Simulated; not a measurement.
# The hydrogen on a lattice site H_Cl in NaCl (Fm-3m) at charge −1, part 2 of 2

Wanted: the geometry of H_Cl at charge −1 in NaCl (Fm-3m), and the states that it brings. We take a cell of 54 host atoms with 1 Cl taken out and 1 H put in.

Plane-wave PAW DFT, PBEsol and r2SCAN; relaxation and single points of a defect supercell at fixed charge in a uniform background.

So far: Set-up; Relaxation, PBEsol.

## 3. Single point

Level of this step: plane-wave PAW DFT, PBEsol; single point of a charged defect supercell on the structure relaxed with PBEsol; PAW set soft_1.

The relaxed structure is kept and the sampling changed to a 2×2×2 shifted mesh. This run also reports how far each state near the gap is spread, and the spin density at the nuclei.

The sampling is now a 2×2×2 shifted mesh.

qm1_M1.point/input.yaml

```yaml
crystal:
  checkpoint: "../qm1_M1.relax.run"
  host: checkpoint
total_charge: -1
basis:
  ecutwfc: 420
  xc_grid: 2
hamiltonian:
  xc: pbesol
  pseudopotentials: { kind: paw, paw: { folder: soft_1 }, xc_functional: pbe }
kpoints:
  mp_grid: { grid: [2, 2, 2], shift: [0.5, 0.5, 0.5] }
magnetization:
  spin_polarized: true
  initial_magnetization: 1
  spin_locking: { lock_magnetization: hard }
scf:
  occupations: { method: fermi_dirac, width: 0.01 }
  max_iter: 60
output:
  forces: true
  eigenvalues: true
  charged_corrections:
    epsilon: 2.56
    static_epsilon: 6.02
    defect_position: [0.5, 0.5, 0.5]
  eigenstates: { localisation: true }
  populations: true
  efg: {}
  band_densities: [{ bands: [v1, v1] }, { bands: [c1, c1] }]
  write_density: true
  write_potential: true
  volumetric_format: npy
checkpoint:
  read: "../qm1_M1.relax.run"
  write: "../qm1_M1.point.run"
  compress: false
  write_wavefunctions: false
  write_every: 100000
```

Command:

```sh
dft run input.yaml --threads 4 --pin off --max-ram 7536MiB --backend cpu --events-out ev --progress --plain --runs-dir out
```

Numbers of over 12 decimals in the logs are rounded to 6 here.

The log of the run:

```text
[...]
crystal.checkpoint: the structure is that of <dir>, a `relax` run, at its step 4: its result, under pbesol at a charge of -1 e; 54 atoms read, 0 with a starting moment; crystal.structure_sha256 for this input is
[...]
Crystal: 54 atoms, lattice volume = 1186.628 Å³
Basis set: ecut = 420 eV, 23289 PW (Γ), exchange–correlation on 160×160×160 points (8 copies of the dense FFT grid, shifted against one another)
Bands: 268, of which v1, the nominal top of the filled ones, is band 214 counted from 1 (213 counted from 0)
Symmetry: 1 space group operations
[...]
k-points: 4 of 8 (time reversal used)
[...]
Starting moments: Σ|m| = 1 μB on 54 of 54 sites; this step starts from the density that it was given
[...]
SCF iter   8: F=-67532.496937 eV  HF=-67532.496937 eV  |F-HF|=2.76e-10  |Δ(HF+E_count)|=   7.29e-9  Δρ=1.71e-7 (↑1.71e-7 ↓1.27e-7)  dr2=1.83e-9  dr2_m=4.75e-11  M=1.000 μB ∫|m|=1.018 μB  ethr=3.86e-12  ⟨swp⟩=7.8  Hψ=10493  notcnv=0
SCF 1 converged in 8 iterations: F = -67532.496937 eV  dr2 = 1.83e-9
[...]
SCF converged after 8 iterations
Stability checked in part: among states of this total moment the steps that led to this state did not find it unstable. No probe was made; neither looks for a lower state of another moment (fixed_total_moment; see scf.lower_state_search)
Magnetization: 1.0000 μB (214.0000 up, 213.0000 down)
Absolute magnetization: 1.0187 μB (∫|ρ↑−ρ↓|, with the PAW one-centre terms)
[...]
Per-site moments (μB) at R_I (Å): [(0.0086105, 1.164924), (0.00433547, 1.153661), (0.00806109, 1.151994), [... 51 left out ...]
Free energy (F): -67532.496937 eV
[...]
Internal energy: -67532.496937 eV  (E = F + TS)
E sigma→0 (E₀):  -67532.496937 eV
Fermi energy:    6.494815 (↑ 6.881806, ↓ 4.327481) eV
[...]
--- Forces (eV/Å), atoms counted from 1 ---
  atom   1  Na    -0.00478416    -0.00284000    -0.00096908
  atom   2  Cl     0.00373388     0.00118159     0.00421595
  [... 13 atoms left out ...]
  atom  16  Cl     0.00832217    -0.00841229     0.00096355
  [... 11 atoms left out ...]
  atom  28  H      0.00150648    -0.00112436     0.00706705
  atom  29  Na     0.01553789     0.01434574     0.03266736
  [... 2 atoms left out ...]
  atom  32  Cl    -0.00005670    -0.00968501     0.00999589
  atom  33  Na     0.01765513     0.03574145     0.01661683
  atom  34  Cl     0.02066537     0.01858400     0.01924364
  atom  35  Na    -0.03844454    -0.01746158    -0.01760650
  [... 9 atoms left out ...]
  atom  45  Na     0.03125186     0.01558249     0.01650122
  [... 1 atom left out ...]
  atom  47  Na    -0.01621741    -0.03843019    -0.01400650
  [... 3 atoms left out ...]
  atom  51  Na    -0.01762081    -0.01490256    -0.03636912
  [... 3 atoms left out ...]
  max |Σ_I F_I| component: 1.44e-6 eV/Å
--- PAW observables at the nuclei: V_zz in 10²¹ V/m², potentials from the cell's mean, atoms counted from 1 ---
  [... 30 lines on atoms farther from the defect left out ...]
  atom  16  Cl V_zz =    +0.661787   η = 0.6067   by run symmetry: allowed
            electrostatic potential = -1772.459701 V   contact ρ = 24196.673976 e/Å³   contact ρ_s (e/Å³): all electrons +0.892666, valence +0.897895
  [... 22 lines on atoms farther from the defect left out ...]
  atom  28  H  V_zz =    +0.008971   η = 0.1979   by run symmetry: allowed
[...]
atom  29  Na V_zz =    +0.239828   η = 0.1193   by run symmetry: allowed
[...]
atom  32  Cl V_zz =    +0.672995   η = 0.6054   by run symmetry: allowed
[...]
atom  33  Na V_zz =    +0.264665   η = 0.0973   by run symmetry: allowed
[...]
atom  34  Cl V_zz =    +0.736860   η = 0.5811   by run symmetry: allowed
[...]
atom  35  Na V_zz =    +0.278807   η = 0.1004   by run symmetry: allowed
[...]
atom  45  Na V_zz =    +0.245298   η = 0.1101   by run symmetry: allowed
[...]
atom  47  Na V_zz =    +0.276552   η = 0.0901   by run symmetry: allowed
[...]
atom  51  Na V_zz =    +0.285773   η = 0.0837   by run symmetry: allowed
[...]
--- Charged-cell corrections in eV (Makov–Payne, q = -1.000 e, ε = 2.560 of the electrons, 6.020 with the ions) ---
[...]
E_corr1          = +0.767273  (monopole, q²α_M/2εL)
  F Makov-Payne    = n/a  (the rows are of the electrons' constant alone; dft place-levels tells what screens the charge)
[...]
--- Band table (eV; the first three rows and the last of 8) ---
[...]
[... further k-points left out ...]
--- Löwdin populations: 54 sites ---
  site symbol       q [e]    m [muB]
     0     Na      8.3441     0.0317
     1     Cl      7.6556     0.0088
  [... 13 atoms left out ...]
    15     Cl      7.6562     0.0083
  [... 11 atoms left out ...]
    27      H      1.5425     0.0105
    28     Na      8.3562     0.0239
  [... 2 atoms left out ...]
    31     Cl      7.6562     0.0083
    32     Na      8.3558     0.0247
    33     Cl      7.6560     0.0076
    34     Na      8.3553     0.0247
  [... 9 atoms left out ...]
    44     Na      8.3562     0.0243
  [... 1 atom left out ...]
    46     Na      8.3553     0.0244
  [... 3 atoms left out ...]
    50     Na      8.3553     0.0250
  [... 3 atoms left out ...]
  spilling = 0.002560 (of n_electrons = 427.000000)
--- Band densities, each state counted as filled ---
  window                                       electrons  max residual (eV)  cut levels
  bands: [v1, v1]                    1.000000 + 1.000000             2.8e-4           0
  bands: [c1, c1]                    1.000000 + 1.000000             4.6e-4           0
```

Run time: 2.8 min. Hardware: 4 threads of Arm Neoverse V2, shared host; peak memory 5.9 GiB; 11 min of CPU time.

The column dr2 measures how far the density is from self-consistency, as an energy; F and HF (Harris–Foulkes) agree once it is small.

Under PBEsol at a 2×2×2 shifted mesh the largest force component on this structure is 0.04 eV/Å.

States next to the filling edge at the first k-point, on the run's own zero (eigenstates.tsv). The participation number counts the atoms that a state is spread over, of 54; bands count from 0.

```
spin  band  energy (eV)  occupation  participation  largest share on  share
down   207        0.803        1.00           20.7              Cl38   0.08
down   208        0.835        1.00           23.6              Cl42   0.08
down   209        0.836        1.00           23.3               Cl6   0.08
down   210        0.953        1.00           25.3              Cl14   0.06
down   211        0.954        1.00           25.3              Cl38   0.06
down   212        2.297        1.00            1.8               H28   0.75
down   213        6.309        0.00           52.3               Na1   0.03
down   214        7.362        0.00           46.1               H28   0.05
down   215        7.689        0.00           25.8               H28   0.10
down   216        7.690        0.00           25.8               H28   0.10
down   217        7.931        0.00           45.0               H28   0.06
  up   208        0.828        1.00           23.6              Cl42   0.08
  up   209        0.828        1.00           23.4               Cl6   0.08
  up   210        0.946        1.00           25.3              Cl14   0.06
  up   211        0.947        1.00           25.3              Cl38   0.06
  up   212        2.256        1.00            1.8               H28   0.74
  up   213        6.245        1.00           52.3               Na1   0.03
  up   214        7.305        0.00           46.8               H28   0.05
  up   215        7.613        0.00           25.0               H28   0.10
  up   216        7.614        0.00           25.1               H28   0.10
  up   217        7.869        0.00           45.4               H28   0.06
  up   218        7.975        0.00           42.2               Na1   0.07
```

Valence electrons by atom (Löwdin), nearest atoms first, with the excess over far atoms of the same element, which can also hold differences between inequivalent host sites (the log counts sites from 0):

```
atom  distance from the centre (Å)  electrons  excess
 H28                          0.02      1.542       -
Na29                          2.67      8.356   0.015
Na45                          2.68      8.356   0.015
Na33                          2.68      8.356   0.014
Na35                          2.68      8.355   0.014
Na51                          2.69      8.355   0.014
Na47                          2.69      8.355   0.014
Cl34                          3.93      7.656   0.000
```

The atoms' spheres hold 0.31 of the 1 μB, none over 0.02 μB.

Contact couplings A = (2/3) μ0 ge μB gN μN ρs / (2S h), for each element's most abundant magnetic isotope:

```
atom  isotope  distance from the centre (Å)  contact spin density (e/Å³)  A (MHz)
Cl54     35Cl                          6.86                        0.915     59.4
 Cl2     35Cl                          6.85                        0.908     59.0
Cl32     35Cl                          3.93                        0.894     58.1
Cl16     35Cl                          3.93                        0.893     58.0
Cl44     35Cl                          3.94                        0.890     57.8
Cl40     35Cl                          3.94                        0.887     57.6
Cl12     35Cl                          3.93                        0.885     57.5
Cl24     35Cl                          3.94                        0.883     57.4
Cl50     35Cl                          5.57                        0.826     53.6
Cl18     35Cl                          5.57                        0.825     53.6
```

Spin density in the ac plane at fractional y = 0.500, through the centre, with atoms of Cl and H within 0.45 Å of it.

Ten even steps from '0' (-0.37 × 1e-3 e/Å³) to '9' (7.13 × 1e-3 e/Å³), each cell a mean:
```
221111122211111111122111111122222
210000011211000000112211000001222
210123101111002431011210013310122
210144310111102433201111013332012
211023210011110112210111101243101
121100000012211000000111110011001
122111000122222110000111211100001
111111111222222111111111111111111
111111122222222111111111111112221
100000012222222211011110000001122
100243001122222331001110002310112
110143100111112495111111001331011
111023310011111156321111100254101
121101110001110012222222110022101
122111000011111111222222221100001
111111111111111111222322222111111
111111111111100011222222111111111
110000011111000000122221000001122
100132001111001100011211001210112
110143210111101322101111002342011
221023430011110235410111102443001
222101210011211002210111110111001
222211000011221110000112211100012
222222111111111111111111111211222
```
Columns run along a (11.9 Å), rows up along c (11.9 Å). Atoms in or near the plane, at fractional coordinates: Cl at (0.17, 0.17), Cl at (0.17, 0.50), Cl at (0.17, 0.83), Cl at (0.50, 0.17), H at (0.50, 0.50), Cl at (0.50, 0.83), Cl at (0.83, 0.17), Cl at (0.83, 0.50), Cl at (0.83, 0.83).

Valence density in the ac plane at fractional y = 0.500, through the centre, with atoms of Cl and H within 0.45 Å of it. It is the smooth field of the valence electrons, not physical close to the nuclei.

Ten even steps from '0' (0.0 e/Å³) to '9' (1.6 e/Å³), each cell a mean:
```
000000000000000000000000000000000
001232100000012321000000133210000
002698620000037986200000379962000
002695873000027958720000279587200
000378895100003888951000037889510
000025774100000257741000002577410
000000121100000001210000000011100
000000000000000000000000000000000
000000000000000000000000000000000
001332100000000000000000133210000
002699630000001121000001379962000
002695883000001374100000279587200
000278895100000134200000038889510
000025774100000001100000002577410
000000111000000000000000000011100
000000000000000000000000000000000
000000000000000000000000000000000
001332100000013321000000233210000
003799620000037996300001379962000
002795872000027958730000279587200
000378895100002788951000037889510
000025774100000247641000002576410
000000111000000001110000000011100
000000000000000000000000000000000
```
Columns run along a (11.9 Å), rows up along c (11.9 Å). Atoms in or near the plane, at fractional coordinates: Cl at (0.17, 0.17), Cl at (0.17, 0.50), Cl at (0.17, 0.83), Cl at (0.50, 0.17), H at (0.50, 0.50), Cl at (0.50, 0.83), Cl at (0.83, 0.17), Cl at (0.83, 0.50), Cl at (0.83, 0.83).

Electrostatic potential energy in the ac plane at fractional y = 0.500, through the centre, with atoms of Cl and H within 0.45 Å of it. With pseudopotentials it is smooth inside the atoms' cores, unlike the true potential.

Ten even steps from '0' (-38 eV) to '9' (8 eV), each cell a mean:
```
999999999999999999999999999999999
999889999999998899999999988899999
998412589999984125899999841158999
999400038999984000489999840003899
999830005999998300169999983001699
999986337999999863479999998644799
999999999999999999999999999999999
999999999999999999999999999999999
999999999999999999999999999999999
999888999999999999999999988899999
998411489999999989999999831258999
999400038999999726999999830004899
999830005999999965999999983001699
999996447999999999999999998644799
999999999999999999999999999999999
999999999999999999999999999999999
999999999999999999999999999999999
999888999999998789999999987899999
998411589999984114899999831158999
998400038999994000389999840003899
999830016999998300169999983001699
999986447999999964479999998644799
999999999999999999999999999999999
999999999999999999999999999999999
```
Columns run along a (11.9 Å; values clipped at the 3rd and 97th percentile), rows up along c (11.9 Å). Atoms in or near the plane, at fractional coordinates: Cl at (0.17, 0.17), Cl at (0.17, 0.50), Cl at (0.17, 0.83), Cl at (0.50, 0.17), H at (0.50, 0.50), Cl at (0.50, 0.83), Cl at (0.83, 0.17), Cl at (0.83, 0.50), Cl at (0.83, 0.83).

## 4. Single point, r2SCAN

r2SCAN on the same structure is run to see how far the result rests on the functional, though not on the errors that semilocal functionals share; the sampling changes too, to one point at (¼, ¼, ¼), so differences hold both changes.

The sampling is now one point at (¼, ¼, ¼).

qm1_M1.r2scan/input.yaml

```yaml
crystal:
  checkpoint: "../qm1_M1.relax.run"
  host: checkpoint
total_charge: -1
basis:
  ecutwfc: 500
  xc_grid: 2
hamiltonian:
  xc: r2scan
  pseudopotentials: { kind: paw, paw: { folder: soft_1 } }
kpoints:
  mp_grid: { grid: [1, 1, 1], shift: [0.25, 0.25, 0.25] }
magnetization:
  spin_polarized: true
  initial_magnetization: 1
  spin_locking: { lock_magnetization: hard }
scf:
  occupations: { method: fermi_dirac, width: 0.01 }
  max_iter: 60
output:
  forces: true
  eigenvalues: true
  charged_corrections:
    epsilon: 2.56
    static_epsilon: 6.02
    defect_position: [0.5, 0.5, 0.5]
checkpoint:
  write: "../qm1_M1.r2scan.run"
  compress: false
  write_wavefunctions: false
  write_every: 100000
```

The log of the run:

```text
[...]
Warning: This run holds its total moment fixed (magnetization.spin_locking.lock_magnetization: hard) and mixes its density by anderson or broyden (scf.mixing.algorithm, typed or taken by auto). [...]
[...]
Crystal: 54 atoms, lattice volume = 1186.628 Å³
Basis set: ecut = 500 eV, 30155 PW (Γ), exchange–correlation on 180×180×180 points (8 copies of the dense FFT grid, shifted against one another)
Bands: 268, of which v1, the nominal top of the filled ones, is band 214 counted from 1 (213 counted from 0)
Symmetry: 1 space group operations
[...]
k-points: 1
[...]
Starting moments: Σ|m| = 1 μB on 54 of 54 sites
[...]
--- Forces (eV/Å), atoms counted from 1 ---
  atom   1  Na    -0.00543106    -0.00178400    -0.00128298
  atom   2  Cl     0.00131433    -0.00055049     0.00190986
  [... 13 atoms left out ...]
  atom  16  Cl     0.00039752    -0.00115173     0.00056136
  [... 11 atoms left out ...]
  atom  28  H      0.00111596    -0.00252304     0.00788702
  atom  29  Na    -0.00241911    -0.00346966    -0.00362774
  [... 2 atoms left out ...]
  atom  32  Cl    -0.00078941    -0.00231800     0.00234703
  atom  33  Na    -0.00030970    -0.00051681    -0.00147784
  atom  34  Cl     0.00285712     0.00061305     0.00150889
  atom  35  Na    -0.00240074     0.00091566     0.00032519
  [... 9 atoms left out ...]
  atom  45  Na    -0.00534184    -0.00222839    -0.00161404
  [... 1 atom left out ...]
  atom  47  Na     0.00198997    -0.00210098     0.00421510
  [... 3 atoms left out ...]
  atom  51  Na     0.00046592     0.00361933     0.00010254
  [... 3 atoms left out ...]
  max |Σ_I F_I| component: 3.47e-2 eV/Å
[...]
E_corr1          = +0.767273  (monopole, q²α_M/2εL)
[...]
--- Band table (eV) ---
[...]
[key lines of the parts left out:]
SCF converged after 16 iterations
Magnetization: 1.0000 μB (214.0000 up, 213.0000 down)
Free energy (F): -68482.408262 eV
Fermi energy:    6.868751 (↑ 7.342513, ↓ 4.438737) eV
```

Elapsed: 1.7 min, on 4 threads; peak memory 4.5 GiB.

Under r2SCAN at one point at (¼, ¼, ¼) the largest force component on this structure is 0.01 eV/Å. Filled and empty levels lie 0.07 eV apart, against 0.07 eV under PBEsol at the same k-points.

The atoms' spheres hold 0.33 of the 1 μB, none over 0.02 μB.

From the caveats of place-levels on the PBEsol run of this state at a 2×2×2 shifted mesh, each cut to its opening words:

- charge −1 (1 μB): it parts from the run at its places by a charge that spreads by about 4.7 Å along one vector (1.7 Å or more is wide), by its potential at epsilon 2.56, taken [...]
- charge −1 (1 μB): a band-filling correction moves a carrier to the host's band edge, which changes its energy by -0.799 eV
- charge −1 (1 μB): its alignment with the host at atomic sites is doubtful: the cell is too small to show whether the defect's potential has decayed: take a larger one
- charge −1 (1 μB): its moments are held at its close (magnetization.spin_locking), by a field of 0.186 eV a Bohr magneton, and its energy and levels are of the state that this [...]

## 5. Outcome

```
charge                                                                 : −1
total moment                                                           : 1.00 μB, locked in the input
energy gained in the first finished relaxation of this state as set up : 0.19 eV, from the randomly displaced start
largest displacement from the ideal sites (PBEsol)                     : 0.13 Å
neighbours of H28 (PBEsol)                                             : Na 2.66, Na 2.66, Na 2.68, Na 2.69, Na 2.69, Na 2.70 Å
move of H28 off its site                                               : 0.02 Å
states at the filling edge                                             : highest filled above lowest empty
```

At charge −1 the cell relaxes by 0.19 eV from its start (a figure that depends in part on that start) in its first finished relaxation; after the last one (PBEsol) atoms stand up to 0.13 Å from the ideal sites. place-levels (PBEsol) holds charge −1 at 1 μB, and puts (0/−1) at 5.06 eV (with band filling) above the valence top, with a gap of 5.01 eV. The energy fell by 0.194 eV from the randomly displaced start; against the sites as typed, Na45 ends farthest off, by 0.13 Å, once the mean shift is taken out. Against a neutral run at the same places, place-levels reads the difference in charge as wide (4.68 Å where it is widest against the cell, wide from 1.68 Å); the carrier so read can be that of either run. Under PBEsol at a 2×2×2 shifted mesh, the highest filled level lies above the lowest empty one, over k-points or spin channels, under a smearing of 0.01 eV. Under PBEsol at a 2×2×2 shifted mesh, the place-levels run that reads this state adds a band-filling term of -0.80 eV, which it does where it finds carriers beyond a band edge of the host. Under PBEsol the spin or a carrier reads as spread out; as far as it is, those hyperfine couplings shrink as the cell grows and aren't those of a centre alone. Under r2SCAN at one point at (¼, ¼, ¼), the place-levels run that reads this state adds a band-filling term of -0.45 eV, which it does where it finds carriers beyond a band edge of the host. Limits: PBEsol makes the gap too small and tends to spread out bound carriers.

[Logs are printed without paths, hosts, clocks, repeated set-up lines and the standing remarks that a program may print on its own settings, such as how far it seeks lower states.]

[Hosts, paths, dates, database ids (printed as entryN), source tags and the programs' standing remarks are cut or masked in the printed files.]

[A defect's name tells the site on which it was built; relaxed atoms can leave that site.]

[For some hosts the program warned that the k-mesh of the response run may be too coarse for force constants and the static dielectric constant; such warnings are not shown here.]
